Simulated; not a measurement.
## One crystal, many levels of theory: MgI2 (layers cut from the bulk crystal)

Aim: the gap of MgI2 (layers cut from the bulk crystal) at several levels of theory on one structure, with the time that each takes.

Main program and level: unnamed code; density functionals, hybrids and G0W0, plane waves, PAW.

### Step 1. The starting structure

The cell holds 6 atoms: 4 I and 2 Mg. Its edges and angles: a = 4.130 Å, b = 4.130 Å, c = 43.600 Å, α = 90.0°, β = 90.0°, γ = 120.0°. It derives from MgI2. Regions: layer 1, 3 atoms (2 I and 1 Mg); layer 2, 3 atoms (2 I and 1 Mg). Vacuum lies along c.

The structure was relaxed with PBE-D3(BJ). At the settings of the band run the largest force is still 0.10 eV/Å. The runs that relaxed it are not among those shown. Spin-orbit coupling is left out unless a step names it. The Coulomb interaction is cut off across the vacuum.

### Step 2. PBE on the 6×6×1 mesh

Levels along a band path, at the cheap level, show where the edges lie and whether the meshes to come will hold them.

This step: DFT, PBE, plane waves, PAW; PAW set soft_1.

input.yaml

```yaml
crystal:
  lattice:
    - [4.1296737087, 0.0, 0.0]
    - [-2.0648368543, 3.576402341, 0.0]
    - [0.0, 0.0, 43.6]
  atoms:
    - { symbol: I, position: [0.6666666667, 0.3333333333, 0.3829701957] }
    - { symbol: Mg, position: [0.0, 0.0, 0.421527199] }
    - { symbol: I, position: [0.3333333333, 0.6666666667, 0.4599921761] }
    - { symbol: I, position: [0.6666666667, 0.3333333333, 0.5400078239] }
    - { symbol: Mg, position: [0.0, 0.0, 0.578472801] }
    - { symbol: I, position: [0.3333333333, 0.6666666667, 0.6170298043] }
  periodic: [true, true, false]
kpoints:
  mp_grid: { grid: [6, 6, 1] }
  band_path:
    path:
      - [0, 0, 0]
      - [0.5, 0, 0]
      - [0.3333333333333, 0.3333333333333, 0]
      - [0, 0, 0]
    npoints: 10
hamiltonian:
  xc: pbe
  pseudopotentials: { kind: paw, paw: { folder: soft_1 } }
scf:
  occupations: { method: fermi_dirac, width: 0.02 }
  n_extra_bands: 6
output:
  eigenvalues: true
  forces: true
  stress: true
  write_density: true
  write_potential: true
  elf: true
  volumetric_format: npy
```

Command:

```bash
$ dft run input.yaml --threads 3 --pin off --max-ram 92160MiB --backend cuda --events-out ev --progress --plain --runs-dir out --devices 1 --max-vram 13GiB
```

Numbers of over 12 decimals in the logs are rounded to 6 here.

The log of the run:

```text
scf.n_extra_bands = 6 over 44 filled bands (N_el = 88.0): the run solves 50 bands
GPUs: using 1 of 1 available (devices: 1).
Engine: dft, x86_64-unknown-linux-gnu
Pseudopotentials: kind: paw
Pseudopotential: I, paw, valence charge 17, recommended cutoff 420 eV (normal), soft_1/I.paw
Pseudopotential: Mg, paw, valence charge 10, recommended cutoff 420 eV (normal), soft_1/Mg.paw
Functional definition: PBE
  parameter kappa = 0.804
  parameter beta = 0.066725
  exchange = pbe_x(kappa = kappa, mu = beta*pi^2/3)
  correlation = pbe_c(beta = beta)
device memory: the entry about to start is reckoned to put 6.1 GiB on a device that reports 51.3 GiB free (of which the cap on the GPU budget leaves the run 13.0 GiB)
GPU FFT provider: cuFFT
GPU libraries: cuBLAS 13.8.2, cuFFT 12.4.0, cuSOLVER 12.3.4
Crystal: 6 atoms, lattice volume = 643.945 Å³
Basis set: ecut = 420 eV, 12409 PW (Γ), exchange–correlation on 60×60×600 points (8 copies of the dense FFT grid, shifted against one another)
Bands: 50, of which v1, the nominal top of the filled ones, is band 44 counted from 1 (43 counted from 0)
Symmetry: 12 space group operations
Space group: P-3m1 (ITA 164), of the structure as read, at distance tolerance 8.6e-5 Å
k-points: 7 of 36
Non-local potential: I, projectors of the file, l = 0: 2, l = 1: 2, l = 2: 2, l = 3: 1
Non-local potential: Mg, projectors of the file, l = 0: 3, l = 1: 2, l = 2: 1
PAW form: soft (Blöchl's): semilocal exchange-correlation on the pseudo side does not see the compensation charge
PAW one-centre angular grid: I, 590 points (default); XC on 64 Gauss nodes
PAW one-centre angular grid: Mg, 110 points (default); XC on 64 Gauss nodes
Initial density: superposition of atomic densities (neutral atoms: chi_scale 0, normalization atom)
Initial wavefunctions: pseudopotential atomic-orbital guess
GPU buffer pool allocated for 270000 grid points (all kernels)
GPU transforms: local potential and band sums: pruned to the plane-wave sphere, on 27×27×300
Functional: x = pbe(κ = 0.804, μ = 0.219515), c = pbe(β = 0.066725)
iter 1 solved again at ethr=1.24e-3 eV; its pass at ethr=3.10e-3 eV (dr2=1.09e0 eV) is discarded
SCF iter   1: F=—  HF=-33906.239088 eV  |F-HF|=—  |Δ(HF+E_count)|=         —  Δρ=9.33e-3  dr2=1.07e0  ethr=1.24e-3  ⟨swp⟩=2.0  Hψ=2835  notcnv=0
preconditioner: auto → Resta (q_TF=auto, 1.958 Å⁻¹)  ε∞=1.7  [insulator: Δε(μ)=3.927 eV  Ē_g=9.688 eV  σ=0.020 eV  W_gap=1.00  n_scr=92 (ndim 8)  ℏωp=8.3 eV  f_vac=0.679  D(μ)=0.00/eV (n_scr^D=0)  ε∞_Penn≈1.7  vacuum switching on, ρ_ref=6.8e-3 e/Å³]
SCF iter   2: F=—  HF=-33906.002466 eV  |F-HF|=—  |Δ(HF+E_count)|=   2.37e-1  Δρ=4.60e-3  dr2=1.72e-1  ethr=1.22e-3  ⟨swp⟩=4.0  Hψ=551  notcnv=0  defer=1
SCF iter   3: F=—  HF=-33905.988691 eV  |F-HF|=—  |Δ(HF+E_count)|=   1.38e-2  Δρ=1.47e-3  dr2=2.61e-2  ethr=1.95e-4  ⟨swp⟩=4.7  Hψ=651  notcnv=0
SCF iter   4: F=—  HF=-33905.986520 eV  |F-HF|=—  |Δ(HF+E_count)|=   2.17e-3  Δρ=4.56e-4  dr2=1.62e-3  ethr=2.96e-5  ⟨swp⟩=4.6  Hψ=679  notcnv=0
SCF iter   5: F=—  HF=-33905.986602 eV  |F-HF|=—  |Δ(HF+E_count)|=   8.21e-5  Δρ=1.17e-4  dr2=1.29e-4  ethr=1.85e-6  ⟨swp⟩=3.0  Hψ=589  notcnv=0
SCF iter   6: F=—  HF=-33905.986660 eV  |F-HF|=—  |Δ(HF+E_count)|=   5.78e-5  Δρ=5.18e-5  dr2=7.86e-5  ethr=1.47e-7  ⟨swp⟩=3.7  Hψ=765  notcnv=0
SCF iter   7: F=—  HF=-33905.987009 eV  |F-HF|=—  |Δ(HF+E_count)|=   3.49e-4  Δρ=1.44e-5  dr2=1.00e-6  ethr=8.93e-8  ⟨swp⟩=2.3  Hψ=427  notcnv=0
SCF iter   8: F=—  HF=-33905.987010 eV  |F-HF|=—  |Δ(HF+E_count)|=   9.09e-7  Δρ=3.45e-6  dr2=1.39e-7  ethr=1.14e-10  ⟨swp⟩=22.0  Hψ=3881  notcnv=0
SCF iter   9: F=-33905.987010 eV  HF=-33905.987010 eV  |F-HF|=1.96e-9  |Δ(HF+E_count)|=   1.20e-7  Δρ=6.01e-7  dr2=8.92e-9  ethr=1.14e-10  ⟨swp⟩=15.1  Hψ=3532  notcnv=0
SCF 1 converged in 9 iterations: F = -33905.987010 eV  dr2 = 8.92e-9
[...]
device memory: the entry about to start is reckoned to put 4.4 GiB on a device that reports 41.5 GiB free (of which the cap on the GPU budget leaves the run 13.0 GiB)
NSCF: frozen V_eff on 31 k-points
SCF converged after 9 iterations
Free energy (F): -33905.987010 eV
Harris-Foulkes:  -33905.987010 eV  (|F-HF|=1.96e-9)
Internal energy: -33905.987010 eV  (E = F + TS)
E sigma→0 (E₀):  -33905.987010 eV
Fermi energy:    -4.535614 eV
--- Per-component energies (eV) ---
  E_band       = -3232.889105
  E_kinetic    = 778.887274
  E_local      = -323978.517043  (includes V_loc(G=0)·N_el)
  E_nonlocal   = 853.824241
  E_hartree    = 160517.950738
  E_xc         = -485.385456
  E_vxc        = -513.564375  (∫ρ·V_xc dr)
  E_paw        = -19741.112022  (= ΣΔE_a)
  E_vpaw       = -1409.434715  (= ΣTr[D̂ρ^β])
  E_aug_tail   = -0.010281  (compensation charges beyond the density's cutoff)
  E_ewald      = 148148.375539
  E_smearing   = -0.000000  (= −TS)
  E_closure    = -0.000000  (closes the sum)
  Σ components = -33905.987010   (vs F -33905.987010, Δ=0.00e0)
--- Forces (eV/Å), atoms counted from 1 ---
  atom   1  I      0.00000000    -0.00000000    -0.09672562
  atom   2  Mg     0.00000000     0.00000000    -0.02757615
  atom   3  I     -0.00000000     0.00000000    -0.00906965
  atom   4  I      0.00000000    -0.00000000     0.00906965
  atom   5  Mg     0.00000000    -0.00000000     0.02757615
  atom   6  I     -0.00000000     0.00000000     0.09672562
  max |Σ_I F_I| component: 1.39e-17 eV/Å
--- 2D stress c σ (N/m, compression-positive) ---
        1.911063      -0.000000       0.000000
       -0.000000       1.911063       0.000000
        0.000000       0.000000       0.000000
  P = ½ c Tr σ = 1.9111 N/m
--- Band table (eV; the first three rows and the last of 7) ---
  k-point 0: bands = [... 40 lower, -6.3799, -6.3799, -6.3310, -6.3310, -2.3790, -1.8906 (-1.8906°), -1.4175 (-1.4175°), -1.3801 (-1.3801°), ... 2 higher]
  k-point 1: bands = [... 40 lower, -6.8935, -6.6034, -6.4897, -6.4078, -1.6466 (-1.6466°), -1.5078 (-1.5078°), -0.8490 (-0.8490°), -0.7090 (-0.7091°), ... 2 higher]
  k-point 2: bands = [... 40 lower, -7.0556, -6.8275, -6.7610, -6.6460, -2.3515, -2.1665, -1.0376, -0.7254, ... 2 higher]
  k-point 6: bands = [... 40 lower, -7.3535, -7.3535, -6.9957, -6.9957, -2.1847, -1.6992, -0.2660, -0.2660, ... 2 higher]
  ° read free of the cell's end (the report's vacuum.weakly_bound_levels)
```

The job ended after 10 s (1 × NVIDIA H100 80GB HBM3 (shared by 6 runs) with 3 threads of AMD EPYC 7R13 (Zen 3), shared host; peak memory 1.2 GiB; 19 s of CPU time).

This step gave:

| Item | Value |
| --- | --- |
| filled bands | 44 |
| gap | 3.597 eV |
| valence top at | Γ |
| conduction bottom at | M |
| least direct gap | 3.952 eV |
| cell height | 43.60 Å |
| thickness between outer atoms | 10.20 Å |
| ionisation potential (top face) | 6.331 eV |
| electron affinity (top face) | 2.734 eV |

The gap is indirect, with the least direct gap 0.36 eV higher.

### Step 3. PBE+SOC on the 6×6×1 mesh

Spin-orbit coupling can split or shift the edges; a non-collinear run measures by how much.

This step: DFT, PBE with spin-orbit coupling, plane waves, PAW; PAW set soft_1.

input.yaml, as its differences from that of step 2:

```diff
@@ -16,14 +16,13 @@
   band_path:
-    path:
-      - [0, 0, 0]
-      - [0.5, 0, 0]
-      - [0.3333333333333, 0.3333333333333, 0]
-      - [0, 0, 0]
-    npoints: 10
+    path: [[0.0, 0.0, 0.0], [0.5, 0.0, 0.0], [0.3333333333, 0.3333333333, 0.0]]
+    npoints: 1
 hamiltonian:
   xc: pbe
-  pseudopotentials: { kind: paw, paw: { folder: soft_1 } }
+  pseudopotentials: { kind: paw_fr, paw: { folder: soft_1 } }
 scf:
-  occupations: { method: fermi_dirac, width: 0.02 }
-  n_extra_bands: 6
+  occupations: { method: fixed }
+  n_extra_bands: 12
+magnetization:
+  noncollinear: true
+  spin_orbit: true
 output:
@@ -32,5 +31 @@
   stress: true
-  write_density: true
-  write_potential: true
-  elf: true
-  volumetric_format: npy
```

The log of the run:

```text
[...]
GPUs: using 1 of 1 available (devices: 1).
[...]
non-collinear run that drives no moment, with spin-orbit: no starting moment large enough to seed its density (crystal.atoms[].spin), no starting occupations that ask for one, no magnetisation constraint and no magnetic field, so the semilocal B_xc is pinned to zero
[...]
GPU FFT provider: cuFFT
GPU libraries: cuBLAS 13.8.2, cuFFT 12.4.0, cuSOLVER 12.3.4
Crystal: 6 atoms, lattice volume = 643.945 Å³
Basis set: ecut = 420 eV, 12409 PW (Γ), exchange–correlation on 60×60×600 points (8 copies of the dense FFT grid, shifted against one another)
Bands: 100, of which v1, the nominal top of the filled ones, is band 88 counted from 1 (87 counted from 0)
Symmetry: 12 space group operations + 12 with time reversal
[...]
k-points: 7 of 36
[...]
atom   5  Mg     0.00000000    -0.00000000     0.02754916
  atom   6  I     -0.00000000     0.00000000     0.10831346
  max |Σ_I F_I| component: 2.17e-18 eV/Å
--- 2D stress c σ (N/m, compression-positive) ---
        2.004575      -0.000000       0.000000
       -0.000000       2.004575       0.000000
        0.000000       0.000000       0.000000
  P = ½ c Tr σ = 2.0046 N/m
--- Band table (eV; the first three rows and the last of 7) ---
  k-point 0: bands = [... 84 lower, -6.0163, -6.0163, -5.9654, -5.9654, -2.3662, -2.3662, -1.8771 (-1.8771°), -1.8771 (-1.8771°), ... 8 higher]
  k-point 1: bands = [... 84 lower, -6.3271, -6.3271, -6.1605, -6.1605, -1.6364 (-1.6364°), -1.6364 (-1.6364°), -1.4989 (-1.4989°), -1.4989 (-1.4989°), ... 8 higher]
  k-point 2: bands = [... 84 lower, -6.5623, -6.5623, -6.4063, -6.4063, -2.3416, -2.3416, -2.1568, -2.1568, ... 8 higher]
  k-point 6: bands = [... 84 lower, -7.0386, -7.0386, -6.8604, -6.8604, -2.1818, -2.1818, -1.6991, -1.6991, ... 8 higher]
  ° read free of the cell's end (the report's vacuum.weakly_bound_levels)
[key lines of the parts left out:]
SCF converged after 9 iterations
Magnetization: |M| = 0.0000 μB,  M = (+0.0000, +0.0000, +0.0000) μB
Free energy (F): -33918.209772 eV
Fermi energy:    -5.965376 eV
```

It took 6.9 s on 1 × NVIDIA H100 80GB HBM3 (shared by 6 runs) with 3 threads; peak memory 1.2 GiB.

Numbers from this step:

```yaml
gap: 3.242 eV
valence_top_at: Γ
conduction_bottom_at: M
least_direct_gap: 3.599 eV
cell_height: 43.60 Å
thickness_between_outer_atoms: 10.20 Å
ionisation_potential_top_face: 5.965 eV
electron_affinity_top_face: 2.723 eV
```

The gap stands −0.35 eV against PBE.

### Step 4. HSE06 on the 6×6×1 mesh

The screened hybrid is the usual rung above semilocal functionals: a quarter of exact exchange, cut off beyond a few ångström.

This step: DFT, HSE06, plane waves, PAW; PAW set soft_1.

input.yaml, as its differences from that of step 3:

```diff
@@ -19,13 +19,12 @@
 hamiltonian:
-  xc: pbe
-  pseudopotentials: { kind: paw_fr, paw: { folder: soft_1 } }
+  xc: hse06
+  pseudopotentials: { kind: paw, paw: { folder: soft_1 } }
 scf:
   occupations: { method: fixed }
-  n_extra_bands: 12
-magnetization:
-  noncollinear: true
-  spin_orbit: true
+  n_extra_bands: 6
 output:
   eigenvalues: true
-  forces: true
-  stress: true
+  write_density: true
+  write_potential: true
+  elf: true
+  volumetric_format: npy
```

The log of the run:

```text
[...]
GPUs: using 1 of 1 available (devices: 1).
[...]
davidson cushion auto → on  (no smearing: the cushion is to keep the highest requested band from converging to the state above it; pin scf.eigensolver.cushion to override)
[...]
GPU FFT provider: cuFFT
GPU libraries: cuBLAS 13.8.2, cuFFT 12.4.0, cuSOLVER 12.3.4
Crystal: 6 atoms, lattice volume = 643.945 Å³
Basis set: ecut = 420 eV, 12409 PW (Γ)
[...]
k-point 0: bands = [... 40 lower, -7.0479, -7.0479, -6.9944, -6.9944, -2.0195, -1.5287, -1.1046, -1.0598, ... 2 higher]
  k-point 1: bands = [... 40 lower, -7.6036, -7.2898, -7.1652, -7.0773, -1.2680, -1.1297, -0.5410, -0.4295, ... 2 higher]
  k-point 2: bands = [... 40 lower, -7.7786, -7.5324, -7.4577, -7.3345, -2.0370, -1.8504, -0.7559, -0.3962, ... 2 higher]
  k-point 6: bands = [... 40 lower, -8.0970, -8.0970, -7.7155, -7.7155, -1.8713, -1.3371, 0.0727, 0.0727, ... 2 higher]
  the weakly bound empty levels are not read free of the cell's end (exact_exchange)
[key lines of the parts left out:]
Free energy (F): -33925.801610 eV
Fermi energy:    -6.994443 eV
```

Wall time 39 s (1 × NVIDIA H100 80GB HBM3 (shared by 6 runs) with 3 threads); peak memory 1.9 GiB.

Numbers from this step:

* gap: 4.554 eV
* valence top at: Γ
* conduction bottom at: M
* least direct gap: 4.975 eV
* ionisation potential (top face): 6.994 eV
* electron affinity (top face): 2.440 eV

The gap stands +0.96 eV against PBE.

### Step 5. G0W0@PBE, 6×6×1 mesh, 766 empty bands, screening to 65 eV, PAW set soft_1 files

G0W0 replaces the xc potential by the self-energy, built once from these orbitals. Only a window of levels is corrected, while the sums run over the empty bands that the input names. This step takes PAW set soft_1 files.

This step: G0W0 on PBE, plane waves, PAW; PAW set soft_1.

input.yaml, as its differences from that of step 4:

```diff
@@ -15,7 +15,4 @@
   mp_grid: { grid: [6, 6, 1] }
-  band_path:
-    path: [[0.0, 0.0, 0.0], [0.5, 0.0, 0.0], [0.3333333333, 0.3333333333, 0.0]]
-    npoints: 1
 hamiltonian:
-  xc: hse06
+  xc: pbe
   pseudopotentials: { kind: paw, paw: { folder: soft_1 } }
@@ -23,8 +20,8 @@
   occupations: { method: fixed }
-  n_extra_bands: 6
-output:
-  eigenvalues: true
-  write_density: true
-  write_potential: true
-  elf: true
-  volumetric_format: npy
+  convergence: { dr2_threshold: 1.0e-10 }
+gw:
+  n_empty_bands: 766
+  ecut_chi: 65.0
+  qp_bands: [v2, c2]
+  qp_kpoints: band_edges
+  screening: { model: contour_deformation }
```

The log of the run:

```text
GPUs: using 1 of 1 available (devices: 1).
[...]
GPU FFT provider: cuFFT
GPU libraries: cuBLAS 13.8.2, cuFFT 12.4.0, cuSOLVER 12.3.4
Crystal: 6 atoms, lattice volume = 643.945 Å³
Basis set: ecut = 420 eV, 12409 PW (Γ)
Bands: 53, of which v1, the nominal top of the filled ones, is band 44 counted from 1 (43 counted from 0)
Symmetry: 12 space group operations
[...]
k-points: 7 of 36
[...]
1    46     -1.5078    -7.2952    -3.3491   -11.5844  0.8156    -0.5567    -0.5678  root
[...]
6    43     -6.9957   -17.2148     1.8025   -14.2321  0.7904    -8.1978    -8.1760  root
     6    44     -6.9957   -17.2148     1.8025   -14.2321  0.7904    -8.1978    -8.1760  root
     6    45     -2.1847    -6.5418    -3.2199   -10.5906  0.8158    -1.3477    -1.3557  root
     6    46     -1.6992    -7.2585    -3.3645   -11.5829  0.8092    -0.7274    -0.7394  root
[key lines of the parts left out:]
SCF converged after 11 iterations
Free energy (F): -33905.987043 eV
Fermi energy:    -6.331037 eV
```

The job ended after 78 s (1 × NVIDIA H100 80GB HBM3 (shared by 6 runs) with 3 threads; peak memory 3.1 GiB; 2.1 min of CPU time).

Numbers from this step:

```yaml
bands_summed: 810
plane_waves_in_the_screening_matrix: 783
g0w0_gap_on_the_mesh: 5.487 eV
k_of_the_valence_top: 0, 0, 0
k_of_the_conduction_bottom: 0, -0.5, 0
starting_gap_on_the_mesh: 3.597 eV
least_direct_g0w0_gap_on_the_computed_points: 5.861 eV
```

The gap on the mesh goes from 3.60 eV to 5.49 eV, a correction of +1.89 eV. Between the two edge states, bare exchange in place of the xc potential would open the gap by 6.66 eV, and correlation takes back 4.77 eV.

### Step 6. All levels together

Times are wall times on 1 × NVIDIA H100 80GB HBM3 (shared by 6 runs) with 3 threads of AMD EPYC 7R13 (Zen 3), shared host, good to a factor of about two. G0W0 rows are gaps on the mesh, lowered by the amount that the mesh misses the start's edges, a rough step that assumes the same correction there, and left as they are where G0W0 moved an edge. Each GW time includes its own self-consistent start, and the row with a band path holds that path's cost.

```tsv
level	mesh	empty bands, cutoff	gap (eV)	least direct gap (eV)	time
PBE	6×6×1	-	3.60	3.95	10 s
PBE+SOC	6×6×1	-	3.24	3.60	6.9 s
HSE06	6×6×1	-	4.55	4.97	39 s
G0W0@PBE	6×6×1	766, 65 eV	5.49	-	78 s
```

### Step 7. Summary of results

```json
{
 "PBE": "3.60 eV",
 "PBE+SOC": "3.24 eV",
 "HSE06": "4.55 eV",
 "G0W0@PBE": "5.49 eV (810 bands)",
 "how G0W0 is read": "gap on the mesh, lowered by the amount that the mesh misses the start's edges, a rough step that assumes the same correction there",
 "known limits": "not at the basis limit; coarse mesh for a sheet; no spin-orbit coupling"
}
```

**Reading.** No functional comes within 0.25 eV of G0W0@PBE. Of the functionals, HSE06 lies nearest G0W0@PBE (−0.93 eV), at 0.50 times its time. Spin-orbit coupling changes the PBE gap by −0.35 eV; only rows marked SOC hold it. Bands and cutoff are finite, so the gap is not at the basis limit. The miss can reach some tenths of an eV and take either sign; the mesh is an error of its own. The mesh in the plane is coarse for a sheet; gap and any exciton binding can still move on denser ones.

[Paths, hosts, dates, memory and timing lines, banners, echoed tables and standing remarks are left out of the program output.]

[Logs are printed without paths, hosts, clocks, repeated set-up lines and the standing remarks that a program may print on its own settings, such as how far it seeks lower states.]

[Runs of the session that timed out or met a known fault of the program may be left out.]

[Cells called generated may have been cut or substituted from an entry of the Crystallography Open Database or the Materials Project.]

[Hosts, paths, dates, database ids (printed as entryN), source tags and the programs' standing remarks are cut or masked in the printed files.]
